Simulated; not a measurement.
**ZnO (P6_3mc): Rh_Zn, q = +1**

One charge state (+1) of a substitutional impurity in ZnO (P6_3mc), run in a cell of 72 host atoms with 1 Zn taken out and 1 Rh put in.

Main program and level: unnamed code; plane-wave PAW DFT, r2SCAN; relaxation and single points of a defect supercell at fixed charge in a uniform background.

**1. The structure**

The cell holds 72 atoms: 35 Zn, 36 O and 1 Rh. Cell: a = 9.705 Å, b = 9.705 Å, c = 10.424 Å, α = 90.0°, β = 90.0°, γ = 120.0°. It derives from ZnO (space group P6_3mc). Nearest the centre at fractional (0.444, 0.556, 0.500): Rh38 at 0.00 Å, O11 at 1.97 Å, O43 at 1.97 Å, O35 at 1.97 Å, O40 at 1.98 Å, Zn13 at 3.21 Å, Zn9 at 3.21 Å, Zn41 at 3.21 Å. The cell carries charge +1.

Known beforehand: the electronic dielectric constant, (5.30, 5.30, 5.34), and the static one, (10.11, 10.11, 10.97), computed on the host (DFPT, PBEsol, on the r2SCAN cell), and a cell off the functional's own equilibrium shifts the ionic part.

The cell's shortest repeat is 9.7 Å.

Spin is on, and the cell's moment is fixed at 2 μB.

**2. Geometry, r2SCAN**

Random displacements of about 0.05 Å break the site symmetry at the start, so that the relaxation can reach a distorted minimum if there is one. Forces are taken at one point at (¼, ¼, ¼). The cell holds 1 electron fewer than the neutral one, with a uniform background that keeps it neutral on the whole. The moment is locked at 2 μB to get this spin state; other moments, where tried, are runs of their own.

qp1_M2.relax/input.yaml

```yaml
crystal:
  lattice:
    - [9.70468608, 0.0, 0.0]
    - [-4.85234304, 8.40450468, 0.0]
    - [0.0, 0.0, 10.4244165]
  atoms:
    - { symbol: Zn, position: [0.22222222, 0.11111111, 0.25020876] }
    - { symbol: Zn, position: [0.11111111, 0.22222222, 0.00020876] }
    - { symbol: O, position: [0.22222222, 0.11111111, 0.43994624] }
    - { symbol: O, position: [0.11111111, 0.22222222, 0.18994624] }
    - { symbol: Zn, position: [0.22222222, 0.11111111, 0.75020876] }
    - { symbol: Zn, position: [0.11111111, 0.22222222, 0.50020876] }
    - { symbol: O, position: [0.22222222, 0.11111111, 0.93994624] }
    - { symbol: O, position: [0.11111111, 0.22222222, 0.68994624] }
    - { symbol: Zn, position: [0.22222222, 0.44444444, 0.25020876] }
    - { symbol: Zn, position: [0.11111111, 0.55555556, 0.00020876] }
    - { symbol: O, position: [0.22222222, 0.44444444, 0.43994624] }
    - { symbol: O, position: [0.11111111, 0.55555556, 0.18994624] }
    - { symbol: Zn, position: [0.22222222, 0.44444444, 0.75020876] }
    - { symbol: Zn, position: [0.11111111, 0.55555556, 0.50020876] }
    - { symbol: O, position: [0.22222222, 0.44444444, 0.93994624] }
    - { symbol: O, position: [0.11111111, 0.55555556, 0.68994624] }
    - { symbol: Zn, position: [0.22222222, 0.77777778, 0.25020876] }
    - { symbol: Zn, position: [0.11111111, 0.88888889, 0.00020876] }
    - { symbol: O, position: [0.22222222, 0.77777778, 0.43994624] }
    - { symbol: O, position: [0.11111111, 0.88888889, 0.18994624] }
    - { symbol: Zn, position: [0.22222222, 0.77777778, 0.75020876] }
    - { symbol: Zn, position: [0.11111111, 0.88888889, 0.50020876] }
    - { symbol: O, position: [0.22222222, 0.77777778, 0.93994624] }
    - { symbol: O, position: [0.11111111, 0.88888889, 0.68994624] }
    - { symbol: Zn, position: [0.55555556, 0.11111111, 0.25020876] }
    - { symbol: Zn, position: [0.44444444, 0.22222222, 0.00020876] }
    - { symbol: O, position: [0.55555556, 0.11111111, 0.43994624] }
    - { symbol: O, position: [0.44444444, 0.22222222, 0.18994624] }
    - { symbol: Zn, position: [0.55555556, 0.11111111, 0.75020876] }
    - { symbol: Zn, position: [0.44444444, 0.22222222, 0.50020876] }
    - { symbol: O, position: [0.55555556, 0.11111111, 0.93994624] }
    - { symbol: O, position: [0.44444444, 0.22222222, 0.68994624] }
    - { symbol: Zn, position: [0.55555556, 0.44444444, 0.25020876] }
    - { symbol: Zn, position: [0.44444444, 0.55555556, 0.00020876] }
    - { symbol: O, position: [0.55555556, 0.44444444, 0.43994624] }
    - { symbol: O, position: [0.44444444, 0.55555556, 0.18994624] }
    - { symbol: Zn, position: [0.55555556, 0.44444444, 0.75020876] }
    - { symbol: Rh, position: [0.44444444, 0.55555556, 0.50020876], spin: 2.0 }
    - { symbol: O, position: [0.55555556, 0.44444444, 0.93994624] }
    - { symbol: O, position: [0.44444444, 0.55555556, 0.68994624] }
    - { symbol: Zn, position: [0.55555556, 0.77777778, 0.25020876] }
    - { symbol: Zn, position: [0.44444444, 0.88888889, 0.00020876] }
    - { symbol: O, position: [0.55555556, 0.77777778, 0.43994624] }
    - { symbol: O, position: [0.44444444, 0.88888889, 0.18994624] }
    - { symbol: Zn, position: [0.55555556, 0.77777778, 0.75020876] }
    - { symbol: Zn, position: [0.44444444, 0.88888889, 0.50020876] }
    - { symbol: O, position: [0.55555556, 0.77777778, 0.93994624] }
    - { symbol: O, position: [0.44444444, 0.88888889, 0.68994624] }
    - { symbol: Zn, position: [0.88888889, 0.11111111, 0.25020876] }
    - { symbol: Zn, position: [0.77777778, 0.22222222, 0.00020876] }
    - { symbol: O, position: [0.88888889, 0.11111111, 0.43994624] }
    - { symbol: O, position: [0.77777778, 0.22222222, 0.18994624] }
    - { symbol: Zn, position: [0.88888889, 0.11111111, 0.75020876] }
    - { symbol: Zn, position: [0.77777778, 0.22222222, 0.50020876] }
    - { symbol: O, position: [0.88888889, 0.11111111, 0.93994624] }
    - { symbol: O, position: [0.77777778, 0.22222222, 0.68994624] }
    - { symbol: Zn, position: [0.88888889, 0.44444444, 0.25020876] }
    - { symbol: Zn, position: [0.77777778, 0.55555556, 0.00020876] }
    - { symbol: O, position: [0.88888889, 0.44444444, 0.43994624] }
    - { symbol: O, position: [0.77777778, 0.55555556, 0.18994624] }
    - { symbol: Zn, position: [0.88888889, 0.44444444, 0.75020876] }
    - { symbol: Zn, position: [0.77777778, 0.55555556, 0.50020876] }
    - { symbol: O, position: [0.88888889, 0.44444444, 0.93994624] }
    - { symbol: O, position: [0.77777778, 0.55555556, 0.68994624] }
    - { symbol: Zn, position: [0.88888889, 0.77777778, 0.25020876] }
    - { symbol: Zn, position: [0.77777778, 0.88888889, 0.00020876] }
    - { symbol: O, position: [0.88888889, 0.77777778, 0.43994624] }
    - { symbol: O, position: [0.77777778, 0.88888889, 0.18994624] }
    - { symbol: Zn, position: [0.88888889, 0.77777778, 0.75020876] }
    - { symbol: Zn, position: [0.77777778, 0.88888889, 0.50020876] }
    - { symbol: O, position: [0.88888889, 0.77777778, 0.93994624] }
    - { symbol: O, position: [0.77777778, 0.88888889, 0.68994624] }
  host:
    repeats: [3, 3, 2]
    atoms:
      - { symbol: Zn, position: [0.66666667, 0.33333333, 0.50041751] }
      - { symbol: Zn, position: [0.33333333, 0.66666667, 0.00041751] }
      - { symbol: O, position: [0.66666667, 0.33333333, 0.87989249] }
      - { symbol: O, position: [0.33333333, 0.66666667, 0.37989249] }
total_charge: 1
basis:
  ecutwfc: 500
  xc_grid: 2
hamiltonian:
  xc: r2scan
  pseudopotentials: { kind: paw, paw: { folder: soft_1 } }
kpoints:
  mp_grid: { grid: [1, 1, 1], shift: [0.25, 0.25, 0.25] }
magnetization:
  spin_polarized: true
  initial_magnetization: 2
  spin_locking: { lock_magnetization: hard }
scf:
  occupations: { method: fixed }
  max_iter: 100
output:
  forces: true
  charged_corrections:
    epsilon: [5.3, 5.3, 5.34]
    static_epsilon: [10.11, 10.11, 10.97]
    defect_position: [0.444444, 0.555556, 0.500209]
relax:
  f_tol: 0.02
  max_steps: 80
  random_displacement: { amplitude: 0.05, seed: 9509 }
checkpoint:
  write: "../qp1_M2.relax.run"
  compress: false
  write_wavefunctions: true
  write_every: 100000
```

Command:

```console
> dft run input.yaml --threads 32 --pin off --max-ram 56524MiB --backend cuda --events-out ev --progress --plain --runs-dir out --max-vram 78GiB
```

What it wrote:

```text
[... repeated set-up lines and file paths are left out, and long positions are rounded to six places ...]
Warning: This run holds its total moment fixed (magnetization.spin_locking.lock_magnetization: hard) and mixes its density by anderson or broyden (scf.mixing.algorithm, typed or taken by auto). Slabs  [...]
Engine: dft, aarch64-unknown-linux-gnu
[...]
Pseudopotential: Zn, paw, valence charge 12, recommended cutoff 500 eV (meta_gga), soft_1/Zn.paw
Pseudopotential: O, paw, valence charge 6, recommended cutoff 500 eV (meta_gga), soft_1/O.paw
Pseudopotential: Rh, paw, valence charge 17, recommended cutoff 500 eV (meta_gga), soft_1/Rh.paw
Functional definition: r2SCAN
[...]
Crystal: 72 atoms, lattice volume = 850.248 Å³
Basis set: ecut = 500 eV, 21561 PW (Γ), exchange–correlation on 144×144×160 points (8 copies of the dense FFT grid, shifted against one another)
[...]
SCF 1 converged in 16 iterations: F = -143310.138808 eV  dr2 = 6.43e-6
[...]
relax step   2: F+E_penalty+E_count = -143310.99757756 eV  Δ(F+E_penalty+E_count) = -8.588e-1 eV  max|allowed force component| = 6.526e-1 eV/Å  Δτ_max = 0.0647 Å  (8 SCF iters, dr2 threshold 1.00e-4 e [...]
[... the SCF cycles and remarks between the steps are left out from here to the last step ...]
relax step   8: F+E_penalty+E_count = -143311.51259556 eV  Δ(F+E_penalty+E_count) = +5.496e-3 eV  max|allowed force component| = 3.507e-1 eV/Å  Δτ_max = 0.1947 Å  (12 SCF iters, dr2 threshold 1.11e-6  [...]
relax step  11: F+E_penalty+E_count = -143311.51139057 eV  Δ(F+E_penalty+E_count) = +3.324e-2 eV  max|allowed force component| = 3.063e-1 eV/Å  Δτ_max = 0.1500 Å  (9 SCF iters, dr2 threshold 2.40e-5 e [...]
[...]
relax step  14: F+E_penalty+E_count = -143311.55747748 eV  Δ(F+E_penalty+E_count) = -4.863e-4 eV  max|allowed force component| = 3.078e-2 eV/Å  Δτ_max = 0.0121 Å  (9 SCF iters, dr2 threshold 4.39e-7 e [...]
[...]
SCF 16 converged in 2 iterations: F = -143311.557649 eV  dr2 = 6.85e-9
[...]
```

The job ended after 25 s (1 × NVIDIA GB200 with 32 threads of Arm Neoverse V2, shared host; peak memory 2.5 GiB; 81 s of CPU time).

Step by step:

```
step  energy less that of the first step (eV)  largest force component (eV/Å)
   1                                   0.0000                          1.3473
   2                                  -0.8588                          0.6526
   3                                  -1.3359                          0.2071
   4                                  -1.3578                          0.1153
   5                                  -1.3656                          0.3908
   6                                  -1.3731                          0.1264
   7                                  -1.3793                          0.1028
   8                                  -1.3738                          0.3507
   9                                  -1.3938                          0.1611
  10                                  -1.4058                          0.1580
  11                                  -1.3726                          0.3063
  12                                  -1.4062                          0.1851
  13                                  -1.4182                          0.0623
  14                                  -1.4187                          0.0308
  15                                  -1.4188                          0.0106
```

Relaxation steps 8, 11 were tried and not accepted.

The atoms that moved most (Å, from the sites as typed, ahead of the random displacement, the mean shift of all atoms taken out):

| atom | dx | dy | dz | length |
| --- | --- | --- | --- | --- |
| Rh38 | 0.194 | 0.106 | -0.174 | 0.281 |
| O35 | 0.077 | -0.157 | 0.025 | 0.176 |
| O43 | -0.100 | 0.141 | 0.021 | 0.174 |
| Zn30 | -0.028 | -0.140 | 0.057 | 0.154 |
| Zn46 | -0.134 | 0.047 | 0.056 | 0.153 |
| O40 | 0.080 | 0.042 | -0.113 | 0.144 |
| O36 | 0.028 | 0.013 | 0.102 | 0.107 |
| O67 | -0.078 | -0.042 | 0.005 | 0.089 |

The largest force component ends at 0.0106 eV/Å, within the tolerance of 0.02 eV/Å. The energy fell by 1.42 eV, counted from the randomly displaced start.

Neighbours of Rh38 at the end:

```
atom  distance (Å)
 O35         1.967
 O43         1.973
 O40         2.043
 O11         2.138
 O36         2.965
Zn33         3.076
Zn41         3.076
Zn62         3.104
Zn70         3.110
```

**3. Single point on the relaxed structure**

The relaxed structure is kept and the sampling changed to a 2×2×2 shifted mesh. This run also reports how far each state near the gap is spread, and the spin density at the nuclei.

The sampling is now a 2×2×2 shifted mesh.

qp1_M2.point/input.yaml

```yaml
crystal:
  checkpoint: "../qp1_M2.relax.run"
  host: checkpoint
total_charge: 1
basis:
  ecutwfc: 500
  xc_grid: 2
hamiltonian:
  xc: r2scan
  pseudopotentials: { kind: paw, paw: { folder: soft_1 } }
kpoints:
  mp_grid: { grid: [2, 2, 2], shift: [0.5, 0.5, 0.5] }
magnetization:
  spin_polarized: true
  initial_magnetization: 2
  spin_locking: { lock_magnetization: hard }
scf:
  occupations: { method: fermi_dirac, width: 0.01 }
  max_iter: 100
output:
  forces: true
  eigenvalues: true
  charged_corrections:
    epsilon: [5.3, 5.3, 5.34]
    static_epsilon: [10.11, 10.11, 10.97]
    defect_position: [0.444444, 0.555556, 0.500209]
  eigenstates: { localisation: true }
  populations: true
  efg: {}
checkpoint:
  read: "../qp1_M2.relax.run"
  write: "../qp1_M2.point.run"
  compress: false
  write_wavefunctions: false
  write_every: 100000
```

What it wrote:

```text
[...]
crystal.checkpoint: the structure is that of <dir>, a `relax` run, at its step 15: its result, under r2scan at a charge of 1 e; 72 atoms read, 1 with a starting moment; crystal.structure_sha256 for th [...]
Rh: output.efg is read without spin–orbit coupling, which moves field gradients at and beside such atoms by some per cent and up to a factor of two; PAW files take it under magnetization.noncollinear  [...]
[...]
Crystal: 72 atoms, lattice volume = 850.248 Å³
Basis set: ecut = 500 eV, 21561 PW (Γ), exchange–correlation on 144×144×160 points (8 copies of the dense FFT grid, shifted against one another)
Bands: 399, of which v1, the nominal top of the filled ones, is band 326 counted from 1 (325 counted from 0)
[...]
k-points: 4 of 8 (time reversal used)
[...]
SCF 1 converged in 10 iterations: F = -143311.064252 eV  dr2 = 5.61e-8
[...]
SCF converged after 10 iterations
[...]
--- Löwdin populations: 72 sites ---
[...]
spilling = 0.008927 (of n_electrons = 652.000000)
[...]
```

The job ended after 8.2 s (1 × NVIDIA GB200 with 32 threads; peak memory 2.9 GiB).

Under r2SCAN at a 2×2×2 shifted mesh the largest force component on this structure is 0.06 eV/Å.

States next to the filling edge at the first k-point, on the run's own zero (eigenstates.tsv). The participation number counts the atoms that a state is spread over, of 72; bands count from 0.

| spin | band | energy (eV) | occupation | participation | largest share on | share |
| --- | --- | --- | --- | --- | --- | --- |
| down | 319 | 6.667 | 1.00 | 48.7 | O56 | 0.04 |
| down | 320 | 6.688 | 1.00 | 53.1 | O31 | 0.04 |
| down | 321 | 6.806 | 1.00 | 54.8 | Rh38 | 0.04 |
| down | 322 | 6.895 | 1.00 | 50.3 | O7 | 0.04 |
| down | 323 | 7.051 | 1.00 | 4.0 | Rh38 | 0.48 |
| down | 324 | 7.281 | 1.00 | 3.4 | Rh38 | 0.52 |
| down | 325 | 8.807 | 0.00 | 2.5 | Rh38 | 0.62 |
| down | 326 | 8.907 | 0.00 | 3.1 | Rh38 | 0.55 |
| down | 327 | 9.057 | 0.00 | 2.5 | Rh38 | 0.62 |
| down | 328 | 9.775 | 0.00 | 68.5 | Rh38 | 0.04 |
| down | 329 | 10.616 | 0.00 | 60.7 | O67 | 0.03 |
| up | 321 | 6.731 | 1.00 | 25.7 | Rh38 | 0.15 |
| up | 322 | 6.823 | 1.00 | 18.7 | Rh38 | 0.20 |
| up | 323 | 6.847 | 1.00 | 40.7 | Rh38 | 0.10 |
| up | 324 | 6.902 | 1.00 | 35.2 | Rh38 | 0.12 |
| up | 325 | 7.220 | 1.00 | 5.7 | Rh38 | 0.37 |
| up | 326 | 7.329 | 1.00 | 4.3 | Rh38 | 0.43 |
| up | 327 | 8.184 | 0.00 | 3.4 | Rh38 | 0.51 |
| up | 328 | 9.728 | 0.00 | 71.2 | O67 | 0.02 |
| up | 329 | 10.581 | 0.00 | 59.0 | O67 | 0.03 |
| up | 330 | 10.634 | 0.00 | 60.2 | Zn46 | 0.02 |
| up | 331 | 10.899 | 0.00 | 69.3 | O40 | 0.02 |

Under r2SCAN at the first k-point of a 2×2×2 shifted mesh, the highest filled state is spin up, spread over 4 of 72 atoms, and the lowest empty one, 0.86 eV above it, is spin up, spread over 3 of 72 atoms.

The largest moments in the atoms' spheres: Rh38 1.08, O11 0.17, O35 0.10, O43 0.10, O40 0.06, O27 0.02 μB.

Contact couplings A = (2/3) μ0 ge μB gN μN ρs / (2S h), for each element's most abundant magnetic isotope:

```csv
atom,isotope,distance from the centre (Å),contact spin density (e/Å³),A (MHz)
Rh38,103Rh,0.29,-5.60,58.7
O11,17O,1.97,0.989,-44.4
O40,17O,1.87,0.461,-20.7
O43,17O,2.10,0.444,-19.9
O35,17O,2.11,0.437,-19.6
O27,17O,4.98,0.119,-5.3
Zn46,67Zn,3.34,0.149,3.1
Zn30,67Zn,3.35,0.146,3.0
O59,17O,4.96,0.0512,-2.3
O51,17O,4.96,0.0501,-2.3
```

From the caveats of place-levels on the r2SCAN run of this state at a 2×2×2 shifted mesh, each cut to its opening words:

- charge +1 (2 μB): flagged: stability check not made

**4. Summary of results**

```json
{
 "charge": "+1",
 "total moment": "2.00 μB, locked in the input",
 "energy gained in the first finished relaxation of this state as set up": "1.42 eV, from the randomly displaced start",
 "largest displacement from the ideal sites": "0.28 Å",
 "neighbours of Rh38": "O 1.97, O 1.97, O 2.04, O 2.14, O 2.96, Zn 3.08, Zn 3.08, Zn 3.10, Zn 3.11 Å",
 "correction by place-levels, image charge and alignment (r2SCAN)": "0.39 eV",
 "move of Rh38 off its site": "0.28 Å",
 "highest filled state at the first k-point": "spin up, spread over 4 of 72 atoms",
 "lowest empty state at the first k-point": "0.86 eV above it, spin up, spread over 3 of 72 atoms",
 "largest moment in an atom's sphere": "1.08 μB on Rh38",
 "largest contact hyperfine coupling": "59 MHz (103Rh, Rh38)"
}
```

What this shows: At charge +1 the cell relaxes by 1.42 eV from its start (a figure that depends in part on that start) in its first finished relaxation; after the last one (r2SCAN) atoms stand up to 0.28 Å from the ideal sites; at the first k-point the highest filled state is spread over 4 of 72 atoms and the lowest empty one lies 0.86 eV above it. place-levels (r2SCAN) holds charge +1 at 2 μB (lowest), 4 μB (0.11 eV over the lowest) and 0 μB (0.46 eV over the lowest), and puts (+2/+1) at 0.15 eV and (+1/0) at 0.50 eV above the valence top, with a gap of 1.23 eV. The energy fell by 1.419 eV from the randomly displaced start; against the sites as typed, Rh38 ends farthest off, by 0.28 Å, once the mean shift is taken out. Against a neutral run at the same places, place-levels reads the difference in charge as narrow (1.02 Å where it is widest against the cell, wide from 1.46 Å); the carrier so read can be that of either run. Limits: r2SCAN makes the gap too small and tends to spread out bound carriers; spin–orbit coupling, which can matter with heavy atoms, is left out.

[Logs are printed without paths, hosts, clocks, repeated set-up lines and the standing remarks that a program may print on its own settings, such as how far it seeks lower states.]

[Hosts, paths, dates, database ids (printed as entryN), source tags and the programs' standing remarks are cut or masked in the printed files.]

[A defect's name tells the site on which it was built; relaxed atoms can leave that site.]

[For some hosts the program warned that the k-mesh of the response run may be too coarse for force constants and the static dielectric constant; such warnings are not shown here.]
